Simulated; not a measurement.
**Optical response of a layer of TiSeS (model structure)**

The cell holds 3 atoms: 1 Se, 1 Ti and 1 S. Its edges and angles: a = 3.469 Å, b = 3.469 Å, c = 29.611 Å, α = 90.0°, β = 90.0°, γ = 120.0°. The S of the upper face replaced by Se in a single layer of TiS2; then relaxed. Vacuum lies along c.

```xyz
3
Lattice="3.4690 0.0000 0.0000 -1.7345 3.0042 0.0000 0.0000 0.0000 29.6109" Properties=species:S:1:pos:R:3
Se    1.7345    1.0014   10.9374
Ti    0.0000    0.0000    9.3060
S     0.0000    2.0028    7.9632
```

```yaml
method: DFT, PBE, plane-wave PAW, default files, scalar-relativistic, independent-particle optical response without local fields (and 2 further levels or steps)
program: unnamed code
settings_of_one_run: response mesh 27×27×1, line width 0.1 eV, carrier damping 0.1 eV, cutoff 420 eV, Fermi-Dirac occupations, smearing width 0.05 eV, geometry relaxed
cost: 3 runs, 3.7 min in all on 4 threads of AMD EPYC 7R43, shared host (the runs of this entry)
notes: Values taken over the cell’s volume include its vacuum. The program’s warnings: optics band completion and optics on partly filled bands. The Fermi-Dirac width of 0.05 eV acts as an electron temperature of 580 K in the carriers’ term. The carriers’ damping of 0.1 eV is typed, not computed; it shapes the response at the lowest energies. The run has no spin polarisation; magnetic order or correlation, untested here, could change the spectrum.
gap_on_the_path: 0 eV
strongest_absorbance_peak: 1.26 eV
peak_absorbance: 18.7 %
```

At this level (PBE, independent particles) the TiSeS sheet is metallic or nearly so and absorbs 4.1 % of green light at normal incidence. In the base run the highest peak of the absorbance, the carriers’ rise at the lowest energies apart, is 18.7 % of normally incident light, at 1.26 eV (E ∥ x, up to 15 eV).

[Logs are printed without paths, hosts, clocks, repeated set-up lines and the standing remarks that a program may print on its own settings, such as how far it seeks lower states.]

[Hosts, paths, dates, database ids (printed as entryN), source tags and the programs' standing remarks are cut or masked in the printed files.]
